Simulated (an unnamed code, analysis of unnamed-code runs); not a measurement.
# Migration in Li2O (Fm-3m): H transfer from O to O, charge +1

Wanted: path and barrier of a jump of H in Li2O (Fm-3m) at charge +1. The case: H transfer from O to O, in a cell of 81 host atoms with 1 H put in.

Calculated with the unnamed code; plane-wave PAW DFT, PBEsol; nudged elastic band between two relaxed defect structures at fixed charge in a uniform background; PAW set soft_1.

### 1. The structure

The cell holds 82 atoms: 54 Li, 27 O and 1 H. Cell: a = 9.712 Å, b = 9.712 Å, c = 9.712 Å, α = 60.0°, β = 60.0°, γ = 60.0°. It derives from Li2O (space group Fm-3m). Nearest the centre at fractional (0.500, 0.333, 0.667): H82 at 0.63 Å, Li44 at 1.14 Å, Li31 at 1.14 Å, O72 at 1.62 Å, O45 at 1.62 Å, Li62 at 2.56 Å, Li34 at 2.56 Å, Li7 at 2.56 Å. The cell carries charge +1.

The cell's shortest repeat is 9.7 Å.

### 2. Relaxation of the start point, charge +1

A barrier is counted from a minimum, so both ends are relaxed first. Small random displacements break the symmetry of the ideal sites, so that the defect can distort if it gains by it. The charge of +1 is set by the electron count, and a uniform background keeps the cell neutral.

qp1.start/input.yaml

```yaml
crystal:
  lattice:
    - [0.0, 6.86718926, 6.86718926]
    - [6.86718926, 0.0, 6.86718926]
    - [6.86718926, 6.86718926, 0.0]
  atoms:
    - { symbol: Li, position: [0.25, 0.25, 0.25] }
    - { symbol: Li, position: [0.08333333, 0.08333333, 0.08333333] }
    - { symbol: O, position: [0.0, 0.0, 0.0] }
    - { symbol: Li, position: [0.25, 0.25, 0.58333333] }
    - { symbol: Li, position: [0.08333333, 0.08333333, 0.41666667] }
    - { symbol: O, position: [0.0, 0.0, 0.33333333] }
    - { symbol: Li, position: [0.25, 0.25, 0.91666667] }
    - { symbol: Li, position: [0.08333333, 0.08333333, 0.75] }
    - { symbol: O, position: [0.0, 0.0, 0.66666667] }
    - { symbol: Li, position: [0.25, 0.58333333, 0.25] }
    - { symbol: Li, position: [0.08333333, 0.41666667, 0.08333333] }
    - { symbol: O, position: [0.0, 0.33333333, 0.0] }
    - { symbol: Li, position: [0.25, 0.58333333, 0.58333333] }
    - { symbol: Li, position: [0.08333333, 0.41666667, 0.41666667] }
    - { symbol: O, position: [0.0, 0.33333333, 0.33333333] }
    - { symbol: Li, position: [0.25, 0.58333333, 0.91666667] }
    - { symbol: Li, position: [0.08333333, 0.41666667, 0.75] }
    - { symbol: O, position: [0.0, 0.33333333, 0.66666667] }
    - { symbol: Li, position: [0.25, 0.91666667, 0.25] }
    - { symbol: Li, position: [0.08333333, 0.75, 0.08333333] }
    - { symbol: O, position: [0.0, 0.66666667, 0.0] }
    - { symbol: Li, position: [0.25, 0.91666667, 0.58333333] }
    - { symbol: Li, position: [0.08333333, 0.75, 0.41666667] }
    - { symbol: O, position: [0.0, 0.66666667, 0.33333333] }
    - { symbol: Li, position: [0.25, 0.91666667, 0.91666667] }
    - { symbol: Li, position: [0.08333333, 0.75, 0.75] }
    - { symbol: O, position: [0.0, 0.66666667, 0.66666667] }
    - { symbol: Li, position: [0.58333333, 0.25, 0.25] }
    - { symbol: Li, position: [0.41666667, 0.08333333, 0.08333333] }
    - { symbol: O, position: [0.33333333, 0.0, 0.0] }
    - { symbol: Li, position: [0.58333333, 0.25, 0.58333333] }
    - { symbol: Li, position: [0.41666667, 0.08333333, 0.41666667] }
    - { symbol: O, position: [0.33333333, 0.0, 0.33333333] }
    - { symbol: Li, position: [0.58333333, 0.25, 0.91666667] }
    - { symbol: Li, position: [0.41666667, 0.08333333, 0.75] }
    - { symbol: O, position: [0.33333333, 0.0, 0.66666667] }
    - { symbol: Li, position: [0.58333333, 0.58333333, 0.25] }
    - { symbol: Li, position: [0.41666667, 0.41666667, 0.08333333] }
    - { symbol: O, position: [0.33333333, 0.33333333, 0.0] }
    - { symbol: Li, position: [0.58333333, 0.58333333, 0.58333333] }
    - { symbol: Li, position: [0.41666667, 0.41666667, 0.41666667] }
    - { symbol: O, position: [0.33333333, 0.33333333, 0.33333333] }
    - { symbol: Li, position: [0.58333333, 0.58333333, 0.91666667] }
    - { symbol: Li, position: [0.41666667, 0.41666667, 0.75] }
    - { symbol: O, position: [0.33333333, 0.33333333, 0.66666667] }
    - { symbol: Li, position: [0.58333333, 0.91666667, 0.25] }
    - { symbol: Li, position: [0.41666667, 0.75, 0.08333333] }
    - { symbol: O, position: [0.33333333, 0.66666667, 0.0] }
    - { symbol: Li, position: [0.58333333, 0.91666667, 0.58333333] }
    - { symbol: Li, position: [0.41666667, 0.75, 0.41666667] }
    - { symbol: O, position: [0.33333333, 0.66666667, 0.33333333] }
    - { symbol: Li, position: [0.58333333, 0.91666667, 0.91666667] }
    - { symbol: Li, position: [0.41666667, 0.75, 0.75] }
    - { symbol: O, position: [0.33333333, 0.66666667, 0.66666667] }
    - { symbol: Li, position: [0.91666667, 0.25, 0.25] }
    - { symbol: Li, position: [0.75, 0.08333333, 0.08333333] }
    - { symbol: O, position: [0.66666667, 0.0, 0.0] }
    - { symbol: Li, position: [0.91666667, 0.25, 0.58333333] }
    - { symbol: Li, position: [0.75, 0.08333333, 0.41666667] }
    - { symbol: O, position: [0.66666667, 0.0, 0.33333333] }
    - { symbol: Li, position: [0.91666667, 0.25, 0.91666667] }
    - { symbol: Li, position: [0.75, 0.08333333, 0.75] }
    - { symbol: O, position: [0.66666667, 0.0, 0.66666667] }
    - { symbol: Li, position: [0.91666667, 0.58333333, 0.25] }
    - { symbol: Li, position: [0.75, 0.41666667, 0.08333333] }
    - { symbol: O, position: [0.66666667, 0.33333333, 0.0] }
    - { symbol: Li, position: [0.91666667, 0.58333333, 0.58333333] }
    - { symbol: Li, position: [0.75, 0.41666667, 0.41666667] }
    - { symbol: O, position: [0.66666667, 0.33333333, 0.33333333] }
    - { symbol: Li, position: [0.91666667, 0.58333333, 0.91666667] }
    - { symbol: Li, position: [0.75, 0.41666667, 0.75] }
    - { symbol: O, position: [0.66666667, 0.33333333, 0.66666667] }
    - { symbol: Li, position: [0.91666667, 0.91666667, 0.25] }
    - { symbol: Li, position: [0.75, 0.75, 0.08333333] }
    - { symbol: O, position: [0.66666667, 0.66666667, 0.0] }
    - { symbol: Li, position: [0.91666667, 0.91666667, 0.58333333] }
    - { symbol: Li, position: [0.75, 0.75, 0.41666667] }
    - { symbol: O, position: [0.66666667, 0.66666667, 0.33333333] }
    - { symbol: Li, position: [0.91666667, 0.91666667, 0.91666667] }
    - { symbol: Li, position: [0.75, 0.75, 0.75] }
    - { symbol: O, position: [0.66666667, 0.66666667, 0.66666667] }
    - { symbol: H, position: [0.56537, 0.333333, 0.666667] }
total_charge: 1
basis:
  ecutwfc: 420
  xc_grid: 2
hamiltonian:
  xc: pbesol
  pseudopotentials: { kind: paw, paw: { folder: soft_1 }, xc_functional: pbe }
kpoints:
  mp_grid: { grid: [1, 1, 1], shift: [0.25, 0.25, 0.25] }
scf:
  occupations: { method: fixed }
  max_iter: 150
output:
  forces: true
relax:
  f_tol: 0.02
  max_steps: 70
  random_displacement: { amplitude: 0.03, seed: 4771 }
```

Started as:

```
dft run input.yaml --threads 4 --pin off --max-ram 8478MiB --backend cpu --events-out ev --progress --plain --runs-dir out
```

Numbers of over 12 decimals in the logs are rounded to 6 here.

The program printed:

```text
[... repeated set-up lines and file paths are left out, and long positions are rounded to six places ...]
The last accepted step is kept in <dir> (removed where the run ends without a failure and the disk answers)
Engine: dft, aarch64-unknown-linux-gnu
Pseudopotentials: kind: paw
Pseudopotential: Li, paw, valence charge 3, recommended cutoff 420 eV (normal), soft_1/Li.paw
Pseudopotential: O, paw, valence charge 6, recommended cutoff 420 eV (normal), soft_1/O.paw
Pseudopotential: H, paw, valence charge 1, recommended cutoff 420 eV (normal), soft_1/H.paw
Functional definition: PBEsol
  exchange = pbesol_x
  correlation = pbesol_c
Crystal: 82 atoms, lattice volume = 647.690 Å³
Basis set: ecut = 420 eV, 12627 PW (Γ), exchange–correlation on 144×144×144 points (8 copies of the dense FFT grid, shifted against one another)
Bands: 244, of which v1, the nominal top of the filled ones, is band 162 counted from 1 (161 counted from 0)
Symmetry: 1 space group operations
k-points: 1
Non-local potential: Li, projectors of the file, l = 0: 3, l = 1: 2, l = 2: 1
Non-local potential: O, projectors of the file, l = 0: 2, l = 1: 2, l = 2: 1
Non-local potential: H, projectors of the file, l = 0: 2, l = 1: 1
PAW form: soft (Blöchl's): semilocal exchange-correlation on the pseudo side does not see the compensation charge
PAW frozen core: O, regenerated for the run's functional, and the local potential with it (the file was generated under x = pbe(κ = 0.804, μ = 0.219515), c = pbe(β = 0.066725))
PAW one-centre angular grid: Li, 110 points (default); XC on 64 Gauss nodes
PAW one-centre angular grid: O, 110 points (default); XC on 64 Gauss nodes
PAW one-centre angular grid: H, 110 points (default); XC on 64 Gauss nodes
Initial density: superposition of atomic densities (chi_scale 0.1, normalization cell, long waves kept (reshape's long-wave potential 0.03 eV rms))
Initial wavefunctions: pseudopotential atomic-orbital guess
Functional: x = pbesol(κ = 0.804, μ = 0.123457), c = pbesol(β = 0.046)
SCF iter   1: F=—  HF=-26203.783215 eV  |F-HF|=—  |Δ(HF+E_count)|=         —  Δρ=5.21e-2  dr2=1.38e1  ethr=3.10e-3  ⟨swp⟩=4.0  Hψ=771  notcnv=0  defer=76
preconditioner: auto → Resta (q_TF=auto, 2.431 Å⁻¹)  ε∞=2.9  [insulator: Δε(μ)=5.226 eV  Ē_g=15.681 eV  n_scr=168 (ndim 8)  ℏωp=21.4 eV  f_vac=0.000  ε∞_Penn≈2.9]
SCF iter   2: F=—  HF=-26203.658797 eV  |F-HF|=—  |Δ(HF+E_count)|=   1.24e-1  Δρ=3.06e-2  dr2=4.76e0  ethr=3.10e-3  ⟨swp⟩=2.0  Hψ=338  notcnv=0  defer=77
SCF iter   3: F=—  HF=-26204.468150 eV  |F-HF|=—  |Δ(HF+E_count)|=   8.09e-1  Δρ=1.45e-2  dr2=1.08e0  ethr=1.47e-3  ⟨swp⟩=3.0  Hψ=330  notcnv=0  defer=41
automatic band count: iteration 3 solves 208 bands in place of 244: the levels show a gap, and the empty bands left out lie too high to hold charge; the band table lists the bands solved (type scf.n_extra_bands for more)
SCF iter   4: F=—  HF=-26204.230426 eV  |F-HF|=—  |Δ(HF+E_count)|=   2.38e-1  Δρ=2.29e-3  dr2=2.62e-2  ethr=3.33e-4  ⟨swp⟩=4.0  Hψ=363  notcnv=0  defer=44
SCF iter   5: F=—  HF=-26204.257249 eV  |F-HF|=—  |Δ(HF+E_count)|=   2.68e-2  Δρ=1.24e-3  dr2=7.59e-3  ethr=8.08e-6  ⟨swp⟩=2.0  Hψ=325  notcnv=0  defer=44
SCF iter   6: F=—  HF=-26204.256056 eV  |F-HF|=—  |Δ(HF+E_count)|=   1.19e-3  Δρ=2.67e-4  dr2=2.95e-4  ethr=2.34e-6  ⟨swp⟩=2.0  Hψ=279  notcnv=0  defer=44
SCF iter   7: F=—  HF=-26204.256259 eV  |F-HF|=—  |Δ(HF+E_count)|=   2.03e-4  Δρ=1.01e-4  dr2=5.33e-5  ethr=9.11e-8  ⟨swp⟩=2.0  Hψ=277  notcnv=0  defer=44
SCF iter   8: F=—  HF=-26204.256282 eV  |F-HF|=—  |Δ(HF+E_count)|=   2.28e-5  Δρ=5.77e-5  dr2=1.41e-5  ethr=3.09e-9  ⟨swp⟩=4.0  Hψ=563  notcnv=0
SCF iter   9: F=-26204.256283 eV  HF=-26204.256283 eV  |F-HF|=2.38e-7  |Δ(HF+E_count)|=   1.31e-6  Δρ=1.23e-5  dr2=5.97e-7  ethr=3.09e-9  ⟨swp⟩=3.0  Hψ=480  notcnv=0
SCF 1 converged in 9 iterations: F = -26204.256283 eV  dr2 = 5.97e-7
  greatest PAW one-centre occupation: 1.000 electrons in one spin orbital (limit 2), on the Li atom at site 43 (counted from 0), in its partial waves of l = 0
relax step   1: F+E_penalty+E_count = -26204.25628317 eV  Δ(F+E_penalty+E_count) = +0.000e0 eV  max|allowed force component| = 3.714e0 eV/Å  Δτ_max = 0.0000 Å  (9 SCF iters, dr2 threshold 1.00e-5 eV, accepted)
[... the SCF cycles and remarks between the steps are left out from here to the last step ...]
relax step   2: F+E_penalty+E_count = -26205.51204705 eV  Δ(F+E_penalty+E_count) = -1.256e0 eV  max|allowed force component| = 2.183e0 eV/Å  Δτ_max = 0.1137 Å  (6 SCF iters, dr2 threshold 1.00e-4 eV, accepted)
relax step   3: F+E_penalty+E_count = -26206.24292451 eV  Δ(F+E_penalty+E_count) = -7.309e-1 eV  max|allowed force component| = 7.405e-1 eV/Å  Δτ_max = 0.2000 Å  (6 SCF iters, dr2 threshold 1.00e-4 eV, accepted)
relax step   4: F+E_penalty+E_count = -26206.35426595 eV  Δ(F+E_penalty+E_count) = -1.113e-1 eV  max|allowed force component| = 1.413e-1 eV/Å  Δτ_max = 0.1130 Å  (6 SCF iters, dr2 threshold 6.31e-5 eV, accepted)
relax step   5: F+E_penalty+E_count = -26206.36721717 eV  Δ(F+E_penalty+E_count) = -1.295e-2 eV  max|allowed force component| = 1.447e-1 eV/Å  Δτ_max = 0.1359 Å  (7 SCF iters, dr2 threshold 1.25e-6 eV, accepted)
relax step   6: F+E_penalty+E_count = -26206.37188150 eV  Δ(F+E_penalty+E_count) = -4.664e-3 eV  max|allowed force component| = 4.348e-2 eV/Å  Δτ_max = 0.0615 Å  (6 SCF iters, dr2 threshold 1.31e-6 eV, accepted)
relax step   7: F+E_penalty+E_count = -26206.37306186 eV  Δ(F+E_penalty+E_count) = -1.180e-3 eV  max|allowed force component| = 2.142e-2 eV/Å  Δτ_max = 0.0168 Å  (6 SCF iters, accepted)
relax step   8: F+E_penalty+E_count = -26206.37335244 eV  Δ(F+E_penalty+E_count) = -2.906e-4 eV  max|allowed force component| = 9.918e-2 eV/Å  Δτ_max = 0.0326 Å  (6 SCF iters, accepted)
relax step   9: F+E_penalty+E_count = -26206.37716869 eV  Δ(F+E_penalty+E_count) = -3.816e-3 eV  max|allowed force component| = 2.585e-1 eV/Å  Δτ_max = 0.1952 Å  (6 SCF iters, dr2 threshold 2.39e-6 eV, accepted)
relax step  10: F+E_penalty+E_count = -26206.38020655 eV  Δ(F+E_penalty+E_count) = -3.038e-3 eV  max|allowed force component| = 1.484e-1 eV/Å  Δτ_max = 0.0154 Å  (3 SCF iters, dr2 threshold 6.68e-5 eV, accepted)
relax step  11: F+E_penalty+E_count = -26206.39938499 eV  Δ(F+E_penalty+E_count) = -1.918e-2 eV  max|allowed force component| = 1.433e-1 eV/Å  Δτ_max = 0.2000 Å  (6 SCF iters, dr2 threshold 7.26e-6 eV, accepted)
relax step  12: F+E_penalty+E_count = -26206.39076927 eV  Δ(F+E_penalty+E_count) = +8.616e-3 eV  max|allowed force component| = 1.227e0 eV/Å  Δτ_max = 0.1979 Å  (6 SCF iters, dr2 threshold 6.76e-6 eV, rejected (line search))
relax step  13: F+E_penalty+E_count = -26206.40946893 eV  Δ(F+E_penalty+E_count) = -1.008e-2 eV  max|allowed force component| = 8.243e-2 eV/Å  Δτ_max = 0.0990 Å  (8 SCF iters, accepted)
relax step  14: F+E_penalty+E_count = -26206.41567911 eV  Δ(F+E_penalty+E_count) = -6.210e-3 eV  max|allowed force component| = 7.196e-2 eV/Å  Δτ_max = 0.1000 Å  (6 SCF iters, dr2 threshold 2.25e-6 eV, accepted)
relax step  15: F+E_penalty+E_count = -26206.41630706 eV  Δ(F+E_penalty+E_count) = -6.280e-4 eV  max|allowed force component| = 3.229e-3 eV/Å  Δτ_max = 0.0332 Å  (5 SCF iters, dr2 threshold 1.71e-6 eV, accepted)
iter 1 solved again at ethr=2.67e-10 eV; its pass at ethr=3.10e-3 eV (dr2=8.64e-7 eV) is discarded
SCF iter   1: F=—  HF=-26206.416614 eV  |F-HF|=—  |Δ(HF+E_count)|=         —  Δρ=1.33e-5  dr2=8.64e-7  ethr=2.67e-10  ⟨swp⟩=1.0  Hψ=440  notcnv=0  defer=42
automatic band count: iteration 1 solves 208 bands in place of 244: the levels show a gap, and the empty bands left out lie too high to hold charge; the band table lists the bands solved (type scf.n_extra_bands for more)
SCF iter   2: F=—  HF=-26206.416308 eV  |F-HF|=—  |Δ(HF+E_count)|=   3.06e-4  Δρ=4.40e-6  dr2=1.24e-7  ethr=2.67e-10  ⟨swp⟩=3.0  Hψ=329  notcnv=0  defer=42
SCF iter   3: F=-26206.416308 eV  HF=-26206.416308 eV  |F-HF|=1.64e-9  |Δ(HF+E_count)|=  6.29e-10  Δρ=2.23e-6  dr2=4.25e-8  ethr=3.09e-11  ⟨swp⟩=4.0  Hψ=467  notcnv=0
SCF 16 converged in 3 iterations: F = -26206.416308 eV  dr2 = 4.25e-8
relax step  16: F+E_penalty+E_count = -26206.41630750 eV  Δ(F+E_penalty+E_count) = -4.390e-7 eV  max|allowed force component| = 3.308e-3 eV/Å  Δτ_max = 0.0000 Å  (3 SCF iters, accepted)
SCF converged after 3 iterations
Free energy (F): -26206.416308 eV
Harris-Foulkes:  -26206.416308 eV  (|F-HF|=1.64e-9)
Internal energy: -26206.416308 eV  (E = F + TS)
E sigma→0 (E₀):  -26206.416308 eV
Fermi energy:    2.967413 eV
--- Per-component energies (eV) ---
  E_band       = -4611.366765
  E_kinetic    = 5535.684656
  E_local      = -15520.959605  (includes V_loc(G=0)·N_el)
  E_nonlocal   = 388.662110
  E_hartree    = 5099.615876
  E_xc         = -2445.105117
  E_vxc        = -3147.901255  (∫ρ·V_xc dr)
  E_paw        = -5465.025701  (= ΣΔE_a)
  E_vpaw       = -2066.120179  (= ΣTr[D̂ρ^β])
  E_aug_tail   = 0.036034  (compensation charges beyond the density's cutoff)
  E_ewald      = -13800.277334
  E_core_change = 0.952774  (= ΣΔE_core)
  E_smearing   = -0.000000  (= −TS)
  E_closure    = 0.000000  (closes the sum)
  E_deformation_potential = 17.803399  (in the stress; not in F)
  Σ components = -26206.416308   (vs F -26206.416308, Δ=0.00e0)
--- Forces (eV/Å), atoms counted from 1 ---
  atom   1  Li     0.00108508     0.00062266     0.00058041
  atom   2  Li    -0.00175207    -0.00092054     0.00028579
  [... 4 atoms left out ...]
  atom   7  Li     0.00330829     0.00058429     0.00140696
  [... 23 atoms left out ...]
  atom  31  Li     0.00022863     0.00044205     0.00178525
  [... 2 atoms left out ...]
  atom  34  Li    -0.00044136     0.00077618     0.00083538
  atom  35  Li    -0.00309656    -0.00106546    -0.00077970
  [... 4 atoms left out ...]
  atom  40  Li     0.00239113     0.00075724     0.00124885
  [... 3 atoms left out ...]
  atom  44  Li    -0.00038576    -0.00023642    -0.00248070
  atom  45  O      0.00053465     0.00104200     0.00096655
  [... 16 atoms left out ...]
  atom  62  Li     0.00039676     0.00059134    -0.00281961
  [... 9 atoms left out ...]
  atom  72  O      0.00018282     0.00013599     0.00146713
  [... 9 atoms left out ...]
  atom  82  H     -0.00022682     0.00108335    -0.00044390
  max |Σ_I F_I| component: 5.09e-5 eV/Å
--- Relaxed structure (16 steps of the walk, 15 accepted, 0 SCFs on fresh bases) ---
  F+E_penalty+E_count = -26206.41630750 eV   max|allowed force component| = 3.308e-3 eV/Å
  atoms:
    - { symbol: Li, position: [0.250235, 0.250704, 0.249150] }
    - { symbol: Li, position: [0.084136, 0.082411, 0.082949] }
    [... 4 atoms left out ...]
    - { symbol: Li, position: [0.248800, 0.247349, 0.917783] }
    [... 23 atoms left out ...]
    - { symbol: Li, position: [0.576693, 0.243796, 0.563608] }
    [... 2 atoms left out ...]
    - { symbol: Li, position: [0.577887, 0.245037, 0.943401] }
    - { symbol: Li, position: [0.414495, 0.081598, 0.752627] }
    [... 4 atoms left out ...]
    - { symbol: Li, position: [0.576933, 0.593762, 0.580405] }
    [... 3 atoms left out ...]
    - { symbol: Li, position: [0.387268, 0.435077, 0.755244] }
    - { symbol: O, position: [0.336313, 0.334715, 0.664695] }
    [... 16 atoms left out ...]
    - { symbol: Li, position: [0.767838, 0.054686, 0.755123] }
    [... 9 atoms left out ...]
    - { symbol: O, position: [0.665564, 0.332650, 0.667355] }
    [... 9 atoms left out ...]
    - { symbol: H, position: [0.593945, 0.261450, 0.735276] }
```

Wall time 2.1 min (4 threads of Arm Neoverse V1, shared host); peak memory 1.1 GiB.

Relaxation path:

| step | energy less that of the first step (eV) | largest force component (eV/Å) |
| --- | --- | --- |
| 1 | 0.0000 | 3.7142 |
| 2 | -1.2558 | 2.1834 |
| 3 | -1.9866 | 0.7405 |
| 4 | -2.0980 | 0.1413 |
| 5 | -2.1109 | 0.1447 |
| 6 | -2.1156 | 0.0435 |
| 7 | -2.1168 | 0.0214 |
| 8 | -2.1171 | 0.0992 |
| 9 | -2.1209 | 0.2585 |
| 10 | -2.1239 | 0.1484 |
| 11 | -2.1431 | 0.1433 |
| 12 | -2.1345 | 1.2275 |
| 13 | -2.1532 | 0.0824 |
| 14 | -2.1594 | 0.0720 |
| 15 | -2.1600 | 0.0032 |
| 16 | -2.1600 | 0.0033 |

Relaxation step 12 was tried and not accepted.

The atoms that moved most (Å, from the sites as typed, ahead of the random displacement, the mean shift of all atoms taken out):

| atom | dx | dy | dz | length |
| --- | --- | --- | --- | --- |
| H82 | -0.019 | 0.666 | -0.298 | 0.730 |
| Li31 | -0.174 | -0.183 | -0.089 | 0.268 |
| Li44 | 0.166 | -0.168 | -0.076 | 0.248 |
| Li62 | -0.158 | 0.156 | -0.075 | 0.234 |
| Li34 | 0.153 | 0.144 | -0.072 | 0.223 |
| Li40 | 0.055 | -0.066 | 0.027 | 0.090 |
| Li68 | -0.054 | -0.062 | 0.027 | 0.086 |
| Li71 | 0.060 | 0.052 | 0.032 | 0.086 |

Neighbours of H82 at the end:

| atom | distance (Å) |
| --- | --- |
| O72 | 0.981 |
| Li31 | 1.852 |
| Li44 | 1.861 |
| Li62 | 1.862 |
| Li34 | 1.877 |
| O45 | 2.585 |
| O63 | 2.588 |
| O39 | 2.624 |
| O57 | 2.626 |

Numbers from this step:

| Quantity | Value |
| --- | --- |
| free energy | -26206.4163 eV |
| r.m.s. move of the farther half of the atoms | 0.02040 Å |
| largest move from the ideal geometry of this structure, a common shift of the far atoms taken out | 0.7382 Å |

The relaxation gained 2.160 eV and ended with a largest force component of 0.0033 eV/Å.

[end of part 1 of 5]

[Logs are printed without paths, hosts, clocks, repeated set-up lines and the standing remarks that a program may print on its own settings, such as how far it seeks lower states.]

[Hosts, paths, dates, database ids (printed as entryN), source tags and the programs' standing remarks are cut or masked in the printed files.]
